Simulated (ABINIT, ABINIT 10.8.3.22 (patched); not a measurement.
# BN (R3m): RPA correlation energy against the basis

How does the RPA correlation energy of BN (R3m) approach its basis limit?

Program: ABINIT 10.8.3.22 (patched build). Level of theory: LDA and many-body steps on it, plane waves. Results are calculated unless marked as measured.

Report form: the programs' logs are mostly left out.

## (1) Set-up

The structure is trigonal, space group R3m (No. 160). Conventional cell: a = 2.502 Å, b = 2.502 Å, c = 10.119 Å, α = 90.00°, β = 90.00°, γ = 120.00°. B has 3 N at 1.44 Å nearest. Nearest to N lie 3 B at 1.44 Å. Farther neighbours and most contacts between anions are not listed.

Structure file:

```cif
data_structure
_symmetry_space_group_name_H-M 'R3m:H'
_symmetry_Int_Tables_number 160
_cell_length_a 2.5022
_cell_length_b 2.5022
_cell_length_c 10.1188
_cell_angle_alpha 90.000
_cell_angle_beta 90.000
_cell_angle_gamma 120.000
_cell_volume 54.87
loop_
_atom_site_label
_atom_site_type_symbol
_atom_site_symmetry_multiplicity
_atom_site_Wyckoff_symbol
_atom_site_fract_x
_atom_site_fract_y
_atom_site_fract_z
_atom_site_occupancy
B1 B 3 a 0.00000 0.00000 0.00033 1
N1 N 3 a 0.66667 0.33333 0.00057 1
```

The cell and positions are those that the Materials Project relaxed with its own functionals (PBE, PBE+U or r2SCAN), kept fixed. This is not the form that BN usually takes at ambient conditions.

## (2) Empty states on the mesh, 6×6×6 mesh, 62 bands

This step: ABINIT 10.8.3.22 (patched build); DFT, LDA, plane waves, norm-conserving pseudopotentials.

The sums over transitions need many empty states on a uniform mesh; this step solves for them.

The input, run.abi:

```
acell 3*1.0 Angstrom
rprim 
  1.251121783212 0.722335498301 3.372934403305
  -1.251121783212 0.722335498301 3.372934403305
  -0.000000000000 -1.444670996678 3.372934403289
ntypat 2
znucl 5 7
natom 2
typat 1 2
xred 
  0.999671200000 0.999671200000 0.999671200000
  0.332761800000 0.332761800000 0.332761800000
pp_dirpath "pseudos"
pseudos "B.upf, N.upf"
ecut 36
ngkpt 6 6 6
nshiftk 1
shiftk 0 0 0
kptopt 1
chksymbreak 0
iscf -2
irdden 1
istwfk *1
nband 62
nbdbuf 4
tolwfr 1e-09
nstep 60
prtvol 0
indata_prefix "in"
outdata_prefix "out"
tmpdata_prefix "tmp"
```

Launch:

```console
$ abinit run.abi > log
```

Run time: 56 s. Hardware: 1 MPI rank of Arm Neoverse V2, shared host; peak memory 0.09 GiB.

Numbers from this step:

```
gap                                                           : 4.132 eV
k of the valence top                                          : -0.3333, 0.3333, 0
k of the conduction bottom                                    : 0.5, 0.5, 0
least direct gap                                              : 4.588 eV
k points computed                                             : 32
lowest point of the top converged band, above the valence top : 105.4825 eV
```

On this mesh the gap is 4.132 eV.

The density comes from a self-consistent run that is not shown.

## (3) RPA energy: 6×6×6 mesh, 12 bands, screening to 43.5 eV

The RPA dielectric matrix is built and inverted for each q.

This step: RPA screening on LDA, plane waves, norm-conserving pseudopotentials.

Changes to run.abi since step 2:

```diff
@@ -20,10 +20,15 @@
 chksymbreak 0
-iscf -2
-irdden 1
 istwfk *1
-nband 62
-nbdbuf 4
-tolwfr 1e-09
-nstep 60
-prtvol 0
+occopt 1
+irdwfk 1
+optdriver 3
+nband 12
+ecuteps 1.6
+inclvkb 2
+awtr 1
+symchi 1
+gwcalctyp 1
+nfreqre 0
+nfreqim 8
+gwrpacorr 1
 indata_prefix "in"
```

Launch:

```console
$ abinit run.abi > log
```

Run time: 18 s. Hardware: 1 MPI rank; peak memory 0.2 GiB.

This step gave:

```
ε∞ with local fields, on this mesh, along the program's q direction : 3.892
the same without local fields                                       : 4.163
plasma frequency                                                    : 24.56 eV
plane waves in the screening matrix                                 : 15
RPA correlation energy                                              : -3.774 eV
```

Local fields lower ε∞ by 7 %.

## (4) RPA energy: 6×6×6 mesh, 23 bands, screening to 70.7 eV

Changes to run.abi since step 3:

```diff
@@ -24,4 +24,4 @@
 optdriver 3
-nband 12
-ecuteps 1.6
+nband 23
+ecuteps 2.6
 inclvkb 2
```

Launch:

```console
$ abinit run.abi > log
```

The job ended after 44 s (1 MPI rank; peak memory 0.23 GiB).

Numbers from this step:

```
ε∞ with local fields, on this mesh, along the program's q direction : 3.903
the same without local fields                                       : 4.220
plasma frequency                                                    : 24.56 eV
plane waves in the screening matrix                                 : 29
RPA correlation energy                                              : -6.613 eV
```

## (5) RPA energy: 6×6×6 mesh, 39 bands, screening to 108.8 eV

Changes to run.abi since step 4:

```diff
@@ -24,4 +24,4 @@
 optdriver 3
-nband 23
-ecuteps 2.6
+nband 39
+ecuteps 4
 inclvkb 2
```

Launch:

```console
$ abinit run.abi > log
```

Wall time 92 s (1 MPI rank); peak memory 0.38 GiB.

Numbers from this step:

| Property | Result |
| --- | --- |
| ε∞ with local fields, on this mesh, along the program's q direction | 3.892 |
| the same without local fields | 4.228 |
| plasma frequency | 24.56 eV |
| plane waves in the screening matrix | 41 |
| RPA correlation energy | -8.185 eV |

## (6) RPA energy: 6×6×6 mesh, 58 bands, screening to 144.2 eV

Changes to run.abi since step 5:

```diff
@@ -24,4 +24,4 @@
 optdriver 3
-nband 39
-ecuteps 4
+nband 58
+ecuteps 5.3
 inclvkb 2
```

Launch:

```console
$ abinit run.abi > log
```

Run time: 2.7 min. Hardware: 1 MPI rank; peak memory 0.54 GiB.

This step gave:

| Property | Result |
| --- | --- |
| ε∞ with local fields, on this mesh, along the program's q direction | 3.867 |
| the same without local fields | 4.230 |
| plasma frequency | 24.56 eV |
| plane waves in the screening matrix | 73 |
| RPA correlation energy | -9.863 eV |

## (7) RPA energy: 6×6×6 mesh, 23 bands, screening to 136.1 eV, 4 frequencies

Changes to run.abi since step 6:

```diff
@@ -24,4 +24,4 @@
 optdriver 3
-nband 58
-ecuteps 5.3
+nband 23
+ecuteps 5
 inclvkb 2
@@ -31,3 +31,3 @@
 nfreqre 0
-nfreqim 8
+nfreqim 4
 gwrpacorr 1
```

Launch:

```console
$ abinit run.abi > log
```

Run time: 53 s. Hardware: 1 MPI rank; peak memory 0.25 GiB.

This step gave:

```
ε∞ with local fields, on this mesh, along the program's q direction : 3.862
the same without local fields                                       : 4.220
plasma frequency                                                    : 24.56 eV
plane waves in the screening matrix                                 : 73
RPA correlation energy                                              : -7.492 eV
```

## (8) The rungs together

Times are wall times on 1 MPI rank of Arm Neoverse V2, shared host, good to a factor of about two.

| bands | cutoff (eV) | plane waves | frequencies | E_c (eV/atom) | time |
| --- | --- | --- | --- | --- | --- |
| 12 | 43.5 | 15 | 8 | -1.887 | 18 s |
| 23 | 70.7 | 29 | 8 | -3.306 | 44 s |
| 39 | 108.8 | 41 | 8 | -4.093 | 92 s |
| 58 | 144.2 | 73 | 8 | -4.932 | 2.7 min |
| 23 | 136.1 | 73 | 4 | -3.746 | 53 s |

## (9) What came out

| Item | Value |
| --- | --- |
| 6×6×6 mesh, 12 bands, screening to 43.5 eV | -1.887 eV/atom |
| 6×6×6 mesh, 23 bands, screening to 70.7 eV | -3.306 eV/atom |
| 6×6×6 mesh, 39 bands, screening to 108.8 eV | -4.093 eV/atom |
| 6×6×6 mesh, 58 bands, screening to 144.2 eV | -4.932 eV/atom |
| limit by the two highest rungs | -6.53 eV/atom |

**Reading.** Rows off the diagonal of bands and cutoff are checks and stay out of the ladder. The energy is still falling: −0.839 eV/atom over the last rung. A line in cutoff^(−3/2) puts the limit near -6.53 eV/atom, 32 % beyond the top rung; the pair below gives -4.96, so the estimate is rough. The value holds the valence electrons of these pseudopotentials alone, on one mesh; differences between structures converge far faster than the total.

[Paths, hosts, dates, memory and timing lines, banners, echoed tables and standing remarks are left out of the program output.]

[Logs are printed without paths, hosts, clocks, repeated set-up lines and the standing remarks that a program may print on its own settings, such as how far it seeks lower states.]

[Runs of the session that timed out or met a known fault of the program may be left out.]

[Hosts, paths, dates, database ids (printed as entryN), source tags and the programs' standing remarks are cut or masked in the printed files.]

[G0W0 gaps are taken among the corrected bands and points alone; a level outside them can change the order at an edge.]

[Where the unnamed code stands beside ABINIT at settings called matched, ABINIT's density can come from a denser mesh and the files from another edition; pairs whose starting gaps differed by over 0.03 eV were left out, so agreement reads better than it is.]
